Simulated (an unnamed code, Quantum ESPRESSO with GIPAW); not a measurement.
# C_Q, η_Q and the second-order shift of 39K in K2CaC2O6 (Butschliite)

A plane-wave PAW calculation (PBEsol, the unnamed code) gives this electric field gradient, in 10²¹ V/m² and Cartesian axes, at one K site of K2CaC2O6 (Butschliite) (atom 2; KO9; site symmetry 3m):

```
     -0.9929        0.0000        0.0000
      0.0000       -0.9929        0.0000
      0.0000        0.0000        1.9859
```

39K has spin 3/2, Q = 0.0603 barn and |γ|/2π = 1.9893 MHz/T. The cell is the R-3m form of a database entry, atoms relaxed, static and at 0 K. The PAW files were made for PBE.

**Task.** Find C_Q, η_Q and ν_Q, and the shift and width of the central transition under fast MAS at 11.7 T and 16.4 T.

1. The tensor is symmetric and traceless. Its eigenvalues, ordered by size, are V_xx = -0.9929, V_yy = -0.9929 and V_zz = 1.9859.

2. η_Q = (V_xx − V_yy)/V_zz = 0.000.

3. C_Q = eQV_zz/h. One unit of 10²¹ V/m² with one barn gives 24.18 MHz, so C_Q = 24.18 × 0.0603 × 1.9859 = 2.896 MHz. A spectrum shows its size, not its sign.

4. ν_Q = 3C_Q/[2I(2I−1)] = 1.448 MHz in size, and P_Q = |C_Q|√(1 + η²/3) = 2.896 MHz.

5. The resonances lie at ν0 = 23.28 and 32.63 MHz, so ν_Q/ν0 is 0.062 at most and second order holds. The centre of gravity moves by δ_Q = −(3/40)(P_Q/ν0)² F × 10⁶ ppm, with F = [I(I+1) − 3/4]/[I²(2I−1)²] = 0.3333: -387 ppm at 11.7 T and -197 ppm at 16.4 T.

6. Summing the second-order term over orientations gives a full width of 829 ppm (19 kHz) and 422 ppm (14 kHz). In ppm both fall as 1/B²: (11.7/16.4)² = 0.509. The spinning rate must pass the static width for this shape to show cleanly.

The run (unnamed code, SCF and fields at the nuclei, PBEsol, K2CaC2O6, 11 atoms, k-mesh 4×4×4, cutoff 420 eV) took 1.5 s on 4 threads of Arm Neoverse V2, shared host.

[Banner, clock, file and message-heading lines were taken out of the pw.x and gipaw.x logs.]

[Logs are printed without paths, hosts, clocks, repeated set-up lines and the standing remarks that a program may print on its own settings, such as how far it seeks lower states.]

[Hosts, paths, dates, database ids (printed as entryN), source tags and the programs' standing remarks are cut or masked in the printed files.]

[This study's Quantum ESPRESSO runs used a patched development version (8.0dev).]
